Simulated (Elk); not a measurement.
## AgCl (Chlorargyrite): optical spectra by all-electron TDDFT kernels and BSE

Wanted: ε₂ and ε(0) of AgCl (Chlorargyrite) at five levels, with cost.

Main program and level: Elk 11.2.3 (patched build); PBE with a scissors shift, linear response and BSE, all-electron APW+lo.

The database entry behind the starting cell differs from later determinations by our own check (an axis about 1.4 % short against later determinations), so it need not match the best structure at ambient conditions.

## 1. The structure

Symmetry: Fm-3m, No. 225, cubic system. The conventional cell has a = 5.470 Å, b = 5.470 Å, c = 5.470 Å, α = 90.00°, β = 90.00°, γ = 90.00°. Nearest to Ag lie 6 Cl at 2.74 Å. Nearest to Cl lie 6 Ag at 2.74 Å. Farther neighbours and most contacts between anions are not listed.

The cell and positions come from the Crystallography Open Database and are kept as given unless a step says otherwise.

## 2. Ground state

The input, elk.in:

```
tasks
  0

xctype
  20

rgkmax
  8.5

gmaxvr
  18.0

lmaxapw
  10

lmaxo
  8

nxlo
  2

lorbcnd
  .true.

autolinengy
  .true.

tshift
  .false.

ngridk
  6 6 6

swidth
  0.0005

maxscl
  80

sppath
  './'

avec
  0.0000000000 5.1684009509 5.1684009509
  5.1684009509 0.0000000000 5.1684009509
  5.1684009509 5.1684009509 0.0000000000

atoms
  2
  'Ag.in'
  1
  0.0000000000 0.0000000000 0.0000000000
  'Cl.in'
  1
  0.5000000000 0.5000000000 0.5000000000
```

Started as:

```bash
OMP_NUM_THREADS=4 elk > log
```

Numbers of over 12 decimals in the logs are rounded to 6 here.

Output:

```text
┌─────────────────────────┐
│ Elk code version 11.2.3 │
└─────────────────────────┘

All units are atomic (Hartree, Bohr, etc.)

┌─────────────────────────────────────────────────┐
│ Ground-state run starting from atomic densities │
└─────────────────────────────────────────────────┘

Lattice vectors :
   0.000000000       5.168400951       5.168400951
   5.168400951       0.000000000       5.168400951
   5.168400951       5.168400951       0.000000000

Reciprocal lattice vectors :
 -0.6078461566      0.6078461566      0.6078461566
  0.6078461566     -0.6078461566      0.6078461566
  0.6078461566      0.6078461566     -0.6078461566

Unit cell volume      :    276.1204604
Brillouin zone volume :   0.8983405761

Muffin-tin inner radius fraction :   0.1000000000E-01

Nuclei treated as point charges

Species : 1 (Ag)
 parameters loaded from : Ag.in
 name : silver
 nuclear charge    :   -47.00000000
 electronic charge :    47.00000000
 atomic mass :    196631.6998
 muffin-tin radius :    2.600000000
 number of radial points in muffin-tin :   1193
 inner part over the whole radius :   0.9869554211E-02
 number on inner part of muffin-tin    :    849
 approximate nuclear radius :   0.8648227117E-04
 number of mesh points to nuclear radius :    425
 atomic positions (lattice), magnetic fields (Cartesian) :
  1 :   0.00000000  0.00000000  0.00000000    0.00000000  0.00000000  0.00000000

Species : 2 (Cl)
 parameters loaded from : Cl.in
 name : chlorine
 nuclear charge    :   -17.00000000
 electronic charge :    17.00000000
 atomic mass :    64626.86550
 muffin-tin radius :    2.200000000
 number of radial points in muffin-tin :    793
 inner part over the whole radius :   0.9992010025E-02
 number on inner part of muffin-tin    :    555
 approximate nuclear radius :   0.6305718926E-04
 number of mesh points to nuclear radius :    253
 atomic positions (lattice), magnetic fields (Cartesian) :
  1 :   0.50000000  0.50000000  0.50000000    0.00000000  0.00000000  0.00000000

Total number of atoms per unit cell :    2
Total muffin-tin volume :    118.2244147
 ratio of muffin-tin to unit cell volume :   0.4281624570

Spin treatment :
 spin-unpolarised

Number of Bravais lattice symmetries :   48
Number of crystal symmetries         :   48
Crystal has inversion symmetry
Real symmetric eigensolver will be used

k-point grid :      6     6     6
k-point offset :    0.000000000       0.000000000       0.000000000
k-point set is reduced with full crystal symmetry group
Total number of k-points :       16

Muffin-tin radius times maximum |G+k| :    8.500000000
 using average radius
Maximum |G+k| for APW functions       :    3.541666667
Maximum (1/2)|G+k|²                   :    6.271701389
Maximum |G| for potential and density :    18.00000000
Constant for pseudocharge density :   12
 order of it for each species :   19  19
[...]
│ Loop number : 1 │
└─────────────────┘

Energies :
 Fermi                       :     0.15799349546863E-01
 sum of occupied eigenvalues :     -3453.2928159957
 electron kinetic            :      6026.4857587208
 core electron kinetic       :      5812.1310856477
 Coulomb                     :     -11628.107596909
 Coulomb potential           :     -9242.8820176135
 nuclear-nuclear             :     -638.22344359813
 electron-nuclear            :     -12751.200779844
 Hartree                     :      1761.3166265337
 Madelung                    :     -7006.6665881020
 xc potential                :     -236.89655710299
 exchange                    :     -174.49124962367
 correlation                 :     -3.182603
 electron entropic           :    -0.10885498605984E-11
 total energy                :     -5779.2956903480

Difference between fixed linearisation and Fermi energies (dlefe) :  -0.1095925976

Density of states at Fermi energy :   0.1999165476E-06
 (states/Hartree/unit cell)

Estimated indirect band gap :   0.2438476665E-01
 from k-point 4 to k-point 1
Estimated direct band gap   :   0.1042955323
 at k-point 1

Charges :
 core                        :    38.00000000
 valence                     :    26.00000000
 interstitial                :    2.561878219
 muffin-tins (core leakage)
  species : 1 (Ag)
   atom 1                    :    45.69413581     ( -0.3322491047E-06)
  species : 2 (Cl)
   atom 1                    :    15.74398598     (  0.1482131274E-04)
 total in muffin-tins        :    61.43812178
 total calculated charge     :    63.99989372
 total charge                :    64.00000000
 error                       :   0.1062823071E-03

[... loops left out ...]

┌──────────────────┐
│ Loop number : 16 │
└──────────────────┘

Energies :
 Fermi                       :     0.148239
 sum of occupied eigenvalues :     -3444.7754970523
 electron kinetic            :      6027.2541511858
 core electron kinetic       :      5811.6333671901
 Coulomb                     :     -11628.365135540
 Coulomb potential           :     -9240.5023941725
 nuclear-nuclear             :     -638.22344359813
 electron-nuclear            :     -12753.912648579
 Hartree                     :      1763.7709566380
 Madelung                    :     -7008.1139384533
 xc potential                :     -231.52725406554
 exchange                    :     -174.54316339187
 correlation                 :     -3.184176
 electron entropic           :    -0.10799143158311E-11
 total energy                :     -5778.8383238919

Difference between fixed linearisation and Fermi energies (dlefe) :  -0.1104752253

Density of states at Fermi energy :   0.1998980413E-06
 (states/Hartree/unit cell)

Estimated indirect band gap :   0.3310548962E-01
 from k-point 4 to k-point 1
Estimated direct band gap   :   0.1248416158
 at k-point 1

Charges :
 core                        :    38.00000000
 valence                     :    26.00000000
 interstitial                :    2.528831362
 muffin-tins (core leakage)
  species : 1 (Ag)
   atom 1                    :    45.81520925     ( -0.3322563238E-06)
  species : 2 (Cl)
   atom 1                    :    15.65595939     (  0.1505311389E-04)
 total in muffin-tins        :    61.47116864
 total calculated charge     :    63.99989675
 total charge                :    64.00000000
 error                       :   0.1032472827E-03

┌──────────────────────────────┐
│ Self-consistent loop stopped │
└──────────────────────────────┘

Wrote STATE.OUT
```

Wall time 10 s (4 threads of Arm Neoverse V1, shared host); peak memory 0.15 GiB; 27 s of CPU time.

Gap 0.90 eV, least direct gap 3.40 eV on this mesh.

## 3. TB09 potential

The TB09 potential is fitted to give wider gaps than a GGA at the cost of a density functional; the difference of the two least direct gaps sets the scissors shift.

Edit elk.in of step 2 so:

```diff
@@ -4,3 +4,3 @@
 xctype
-  20
+  100 208 12
 
@@ -18,9 +18,3 @@
 
-nxlo
-  2
-
 lorbcnd
-  .true.
-
-autolinengy
   .true.
@@ -37,3 +31,12 @@
 maxscl
-  80
+  35
+
+mixtype
+  3
+
+epspot
+  1.e-5
+
+epsengy
+  1.0
```

Started as:

```bash
OMP_NUM_THREADS=4 elk > log
```

Output:

```text
┌─────────────────────────┐
│ Elk code version 11.2.3 │
└─────────────────────────┘

All units are atomic (Hartree, Bohr, etc.)

┌─────────────────────────────────────────────────┐
│ Ground-state run starting from atomic densities │
└─────────────────────────────────────────────────┘

Lattice vectors :
   0.000000000       5.168400951       5.168400951
   5.168400951       0.000000000       5.168400951
   5.168400951       5.168400951       0.000000000

Reciprocal lattice vectors :
 -0.6078461566      0.6078461566      0.6078461566
[...]
valence                     :    26.00000000
 interstitial                :    2.303016821
 muffin-tins (core leakage)
  species : 1 (Ag)
   atom 1                    :    45.80729329     ( -0.3323282236E-06)
  species : 2 (Cl)
   atom 1                    :    15.88968989     (  0.1425110333E-04)
 total in muffin-tins        :    61.69698318
 total calculated charge     :    63.99988113
 total charge                :    64.00000000
 error                       :   0.1188740679E-03

Tran-Blaha '09 constant c :    1.349744017

┌──────────────────────────────┐
│ Self-consistent loop stopped │
└──────────────────────────────┘

Wrote STATE.OUT
[key lines of the parts left out:]
total energy                :     -5600.5951792226
```

The job ended after 43 s (4 threads; peak memory 0.19 GiB).

Gap 2.95 eV, least direct gap 4.95 eV on this mesh. The potential's own target was not met, but the gap had settled. The shift taken is 1.554 eV.

## 4. Shifted mesh for spectra

Spectra converge faster on a mesh shifted off the symmetry points, so the states are solved again there.

Edit elk.in of step 3 so:

```diff
@@ -4,3 +4,3 @@
 xctype
-  100 208 12
+  20
 
@@ -18,3 +18,9 @@
 
+nxlo
+  2
+
 lorbcnd
+  .true.
+
+autolinengy
   .true.
@@ -25,3 +31,3 @@
 ngridk
-  6 6 6
+  4 4 4
 
@@ -31,12 +37,9 @@
 maxscl
-  35
+  80
 
-mixtype
-  3
+vkloff
+  0.05 0.15 0.25
 
-epspot
-  1.e-5
-
-epsengy
-  1.0
+nempty
+  10
```

Started as:

```bash
OMP_NUM_THREADS=4 elk > log
```

Output:

```text
┌─────────────────────────┐
│ Elk code version 11.2.3 │
└─────────────────────────┘

All units are atomic (Hartree, Bohr, etc.)

┌─────────────────────────────────────────────────┐
│ Ground-state run starting from atomic densities │
└─────────────────────────────────────────────────┘

Lattice vectors :
   0.000000000       5.168400951       5.168400951
   5.168400951       0.000000000       5.168400951
   5.168400951       5.168400951       0.000000000

Reciprocal lattice vectors :
 -0.6078461566      0.6078461566      0.6078461566
[...]
Charges :
 core                        :    38.00000000
 valence                     :    26.00000000
 interstitial                :    2.527523200
 muffin-tins (core leakage)
  species : 1 (Ag)
   atom 1                    :    45.81501057     ( -0.3322554214E-06)
  species : 2 (Cl)
   atom 1                    :    15.65746623     (  0.1505661193E-04)
 total in muffin-tins        :    61.47247680
 total calculated charge     :    63.99989815
 total charge                :    64.00000000
 error                       :   0.1018488874E-03

┌──────────────────────────────┐
│ Self-consistent loop stopped │
└──────────────────────────────┘

Wrote STATE.OUT
[key lines of the parts left out:]
total energy                :     -5778.8380503432
```

Run time: 24 s. Hardware: 4 threads; peak memory 0.17 GiB.

Gap 1.08 eV, least direct gap 3.16 eV on this mesh.

## 5. Independent particles

The simplest spectrum: a sum over transitions, no local fields.

Edit elk.in of step 4 so:

```diff
@@ -1,3 +1,4 @@
 tasks
-  0
+  120
+  121
 
@@ -33,8 +34,2 @@
 
-swidth
-  0.0005
-
-maxscl
-  80
-
 vkloff
@@ -44,2 +39,20 @@
   10
+
+swidth
+  0.00551
+
+scissor
+  0.05712
+
+gmaxrf
+  2.5
+
+wplot
+  279 100 0
+  0.0 0.5127
+
+optcomp
+  1 1
+  2 2
+  3 3
```

Started as:

```bash
OMP_NUM_THREADS=4 elk > log
```

Output:

```text
┌─────────────────────────────────┐
│ Elk code version 11.2.3 started │
└─────────────────────────────────┘

Info(readinput): the functional depends on the density's gradient
 muffin-tin radial points multiplied by    2.00000
 (not where nrmtscf is given)

┌────────────────────┐
│ Current task : 120 │
└────────────────────┘

Info(genpmat): 1 of 64 k-points
Info(genpmat): 2 of 64 k-points
[... further progress lines ...]

Info(writepmat):
 momentum matrix elements written to file PMAT.OUT

┌────────────────────┐
│ Current task : 121 │
└────────────────────┘
Info(dielectric): 2 of 64 k-points
Info(dielectric): 1 of 64 k-points
[... further progress lines ...]

Info(dielectric):
 dielectric tensor written to EPSILON_ij.OUT
 optical conductivity written to SIGMA_ij.OUT
 for components
  i = 1, j = 1
  i = 2, j = 2
  i = 3, j = 3

┌──────────────────┐
│ Elk code stopped │
└──────────────────┘
```

Run time: 2 s. Hardware: 4 threads; peak memory 0.12 GiB; 6.6 s of CPU time.

ε(0) = 4.73, tallest peak 8.40 at 6.65 eV.

## 6. RPA with local fields

Local fields come in through the Hartree kernel.

Edit elk.in of step 5 so:

```diff
@@ -1,4 +1,3 @@
 tasks
-  120
-  121
+  320
 
@@ -47,3 +46,3 @@
 gmaxrf
-  2.5
+  1.5
 
@@ -57,2 +56,5 @@
   3 3
+
+fxctype
+  1
```

Started as:

```bash
OMP_NUM_THREADS=4 elk > log
```

Output:

```text
┌─────────────────────────────────┐
│ Elk code version 11.2.3 started │
└─────────────────────────────────┘

Info(readinput): the functional depends on the density's gradient
 muffin-tin radial points multiplied by    2.00000
 (not where nrmtscf is given)

┌────────────────────┐
│ Current task : 320 │
└────────────────────┘
Info(tddftlr): 1 of 64 k-points
Info(tddftlr): 2 of 64 k-points
[... further progress lines ...]

Info(tddftlr):
 Dielectric tensor written to EPSILON_TDDFT_ij.OUT
 Inverse written to EPSINV_TDDFT_ij.OUT
 Macroscopic part written to EPSM_TDDFT_ij.OUT
 for components
  i = 1, j = 1
  i = 2, j = 2
  i = 3, j = 3

 Faraday angle parameters Δδ and Δβ written to FARADAY.OUT
 MOKE Kerr angle written to KERR_TDDFT.OUT
 Magnetic linear dichroism (MLD) spectrum written to MLD.OUT

 Note that the q-vector is zero and therefore the head of the
 tensor is a 3 × 3 matrix and the wings are 3 × ngrf matrices

┌──────────────────┐
│ Elk code stopped │
└──────────────────┘
```

Wall time 5.5 s (4 threads); peak memory 0.12 GiB.

ε(0) = 4.44, tallest peak 8.01 at 6.65 eV.

## 7. Bootstrap kernel

The bootstrap kernel is long-ranged and tied to the screening, and can bind an exciton.

Edit elk.in of step 6 so:

```diff
@@ -58,3 +58,3 @@
 fxctype
-  1
+  210
```

Started as:

```bash
OMP_NUM_THREADS=4 elk > log
```

Output:

```text
┌─────────────────────────────────┐
│ Elk code version 11.2.3 started │
└─────────────────────────────────┘

Info(readinput): the functional depends on the density's gradient
 muffin-tin radial points multiplied by    2.00000
 (not where nrmtscf is given)

┌────────────────────┐
│ Current task : 320 │
└────────────────────┘
Info(tddftlr): 1 of 64 k-points
Info(tddftlr): 2 of 64 k-points
[... further progress lines ...]
Info(tddftlr): done 10 bootstrap iterations
 head of matrix v⁻¹⸍² f_xc v⁻¹⸍² :   0.1767475450
  multiplied by -4π gives α :   -2.221075155

Info(tddftlr):
 Dielectric tensor written to EPSILON_TDDFT_ij.OUT
 Inverse written to EPSINV_TDDFT_ij.OUT
 Macroscopic part written to EPSM_TDDFT_ij.OUT
 for components
  i = 1, j = 1
  i = 2, j = 2
  i = 3, j = 3

 Faraday angle parameters Δδ and Δβ written to FARADAY.OUT
 MOKE Kerr angle written to KERR_TDDFT.OUT
 Magnetic linear dichroism (MLD) spectrum written to MLD.OUT

 Note that the q-vector is zero and therefore the head of the
 tensor is a 3 × 3 matrix and the wings are 3 × ngrf matrices

┌──────────────────┐
│ Elk code stopped │
└──────────────────┘
```

The job ended after 5.6 s (4 threads; peak memory 0.12 GiB; 20 s of CPU time).

ε(0) = 5.13, tallest peak 10.2 at 6.35 eV.

## 8. Adiabatic LDA kernel

A local kernel lacks the 1/q² term that binds excitons in a solid.

Edit elk.in of step 7 so:

```diff
@@ -58,3 +58,3 @@
 fxctype
-  210
+  3
```

Started as:

```bash
OMP_NUM_THREADS=4 elk > log
```

Output:

```text
┌─────────────────────────────────┐
│ Elk code version 11.2.3 started │
└─────────────────────────────────┘

Info(readinput): the functional depends on the density's gradient
 muffin-tin radial points multiplied by    2.00000
 (not where nrmtscf is given)

┌────────────────────┐
│ Current task : 320 │
└────────────────────┘
Info(tddftlr): 1 of 64 k-points
Info(tddftlr): 2 of 64 k-points
[... further progress lines ...]

Info(tddftlr):
 Dielectric tensor written to EPSILON_TDDFT_ij.OUT
 Inverse written to EPSINV_TDDFT_ij.OUT
 Macroscopic part written to EPSM_TDDFT_ij.OUT
 for components
  i = 1, j = 1
  i = 2, j = 2
  i = 3, j = 3

 Faraday angle parameters Δδ and Δβ written to FARADAY.OUT
 MOKE Kerr angle written to KERR_TDDFT.OUT
 Magnetic linear dichroism (MLD) spectrum written to MLD.OUT

 Note that the q-vector is zero and therefore the head of the
 tensor is a 3 × 3 matrix and the wings are 3 × ngrf matrices

┌──────────────────┐
│ Elk code stopped │
└──────────────────┘
```

Run time: 7.1 s. Hardware: 4 threads; peak memory 0.12 GiB.

ε(0) = 4.55, tallest peak 8.06 at 6.65 eV.

## 9. Inverse dielectric matrix

The static inverse dielectric matrix screens the electron-hole attraction in the next steps.

Edit elk.in of step 8 so:

```diff
@@ -1,3 +1,3 @@
 tasks
-  320
+  180
 
@@ -46,3 +46,3 @@
 gmaxrf
-  1.5
+  2.5
 
@@ -56,5 +56,2 @@
   3 3
-
-fxctype
-  3
```

Started as:

```bash
OMP_NUM_THREADS=4 elk > log
```

Output:

```text
┌─────────────────────────────────┐
│ Elk code version 11.2.3 started │
└─────────────────────────────────┘

Info(readinput): the functional depends on the density's gradient
 muffin-tin radial points multiplied by    2.00000
 (not where nrmtscf is given)

┌────────────────────┐
│ Current task : 180 │
└────────────────────┘

Info(epsinv): 1 of 8 q-points
Info(epsinv): 2 of 8 q-points
[... further progress lines ...]

Info(writeepsinv):
 inverse RPA dielectric function, ϵ⁻¹(G,G',q,w), written to EPSINV.OUT

┌──────────────────┐
│ Elk code stopped │
└──────────────────┘
```

The job ended after 68 s (4 threads; peak memory 0.13 GiB; 4.4 min of CPU time).

## 10. BSE

Light makes an electron and a hole together. The Bethe-Salpeter equation adds their screened attraction and their exchange, in a window of bands around the gap.

Edit elk.in of step 9 so:

```diff
@@ -1,3 +1,5 @@
 tasks
-  180
+  185
+  186
+  187
 
@@ -57,2 +59,8 @@
 
+nvbse
+  3
+
+ncbse
+  3
+
 sppath
```

Started as:

```bash
OMP_NUM_THREADS=4 elk > log
```

Output:

```text
┌─────────────────────────────────┐
│ Elk code version 11.2.3 started │
└─────────────────────────────────┘

Info(readinput): the functional depends on the density's gradient
 muffin-tin radial points multiplied by    2.00000
 (not where nrmtscf is given)

┌────────────────────┐
│ Current task : 185 │
└────────────────────┘

Info(writehmlbse): setting up BSE Hamiltonian matrix
Info(hmlxbse): 1 of 64 k-points
Info(hmlxbse): 2 of 64 k-points
[... further progress lines ...]

Info(writehmlbse): BSE Hamiltonian matrix written to HMLBSE.OUT

┌────────────────────┐
│ Current task : 186 │
└────────────────────┘
Info(writeevbse): diagonalising the BSE Hamiltonian matrix

Info(writeevbse):
 BSE eigenvectors and eigenvalues written to EVBSE.OUT
 BSE eigenvalues written to EIGVAL_BSE.OUT

┌────────────────────┐
│ Current task : 187 │
└────────────────────┘

Info(dielectric_bse):
 dielectric tensor written to EPSILON_BSE_ij.OUT
 for components
  i = 1, j = 1
  i = 2, j = 2
  i = 3, j = 3

┌──────────────────┐
│ Elk code stopped │
└──────────────────┘
```

Wall time 42 s (4 threads); peak memory 0.14 GiB; 3 min of CPU time.

ε(0) = 3.42, tallest peak 9.09 at 5.85 eV; lowest state 4.110 eV.

Broadening 0.15 eV; scissors 1.55 eV from TB09; shifted mesh; transition window only; mean of xx, yy and zz. Limits: finite bands, cutoff and mesh; coarse k mesh; exciton not shown settled in the k mesh. ε₂, BSE against photon energy; read off at these points:

```
photon energy (eV)  ε₂, BSE
             0.000        0
             0.250  0.00614
             0.500   0.0125
             0.750   0.0192
             1.000   0.0265
             1.250   0.0347
             1.500   0.0441
             1.750   0.0554
             2.000   0.0693
             2.250   0.0868
             2.500    0.110
             2.750    0.142
             3.000    0.189
             3.250    0.264
             3.500    0.400
             3.750    0.713
             4.000     1.86
             4.250     3.99
             4.500     6.24
             4.750     7.30
             5.000     5.93
             5.250     4.67
             5.500     3.53
             5.750     8.20
             5.851     9.09
             6.000     7.63
             6.250     4.53
             6.500     2.99
             6.750     2.33
             7.000     2.83
             7.250     1.95
             7.500     1.57
             7.750     1.18
             8.000    0.929
             8.250    0.972
             8.500     1.88
             8.601     2.21
             8.750     1.77
             9.000     1.52
             9.250     1.33
             9.500     1.32
             9.750     1.39
            10.000     1.53
            10.250     1.60
            10.500     1.41
            10.750    0.896
            11.000    0.533
            11.250    0.501
            11.500    0.400
            11.750    0.330
            12.000    0.149
            12.250   0.0850
            12.500   0.0630
            12.750   0.0519
            13.000   0.0461
            13.250   0.0493
            13.500   0.0841
            13.750    0.146
```

[end of part 1 of 2]

[Paths, hosts, dates, memory and timing lines, banners, echoed tables and standing remarks are left out of the program output.]

[Logs are printed without paths, hosts, clocks, repeated set-up lines and the standing remarks that a program may print on its own settings, such as how far it seeks lower states.]

[Runs of the session that timed out or met a known fault of the program may be left out.]

[Hosts, paths, dates, database ids (printed as entryN), source tags and the programs' standing remarks are cut or masked in the printed files.]
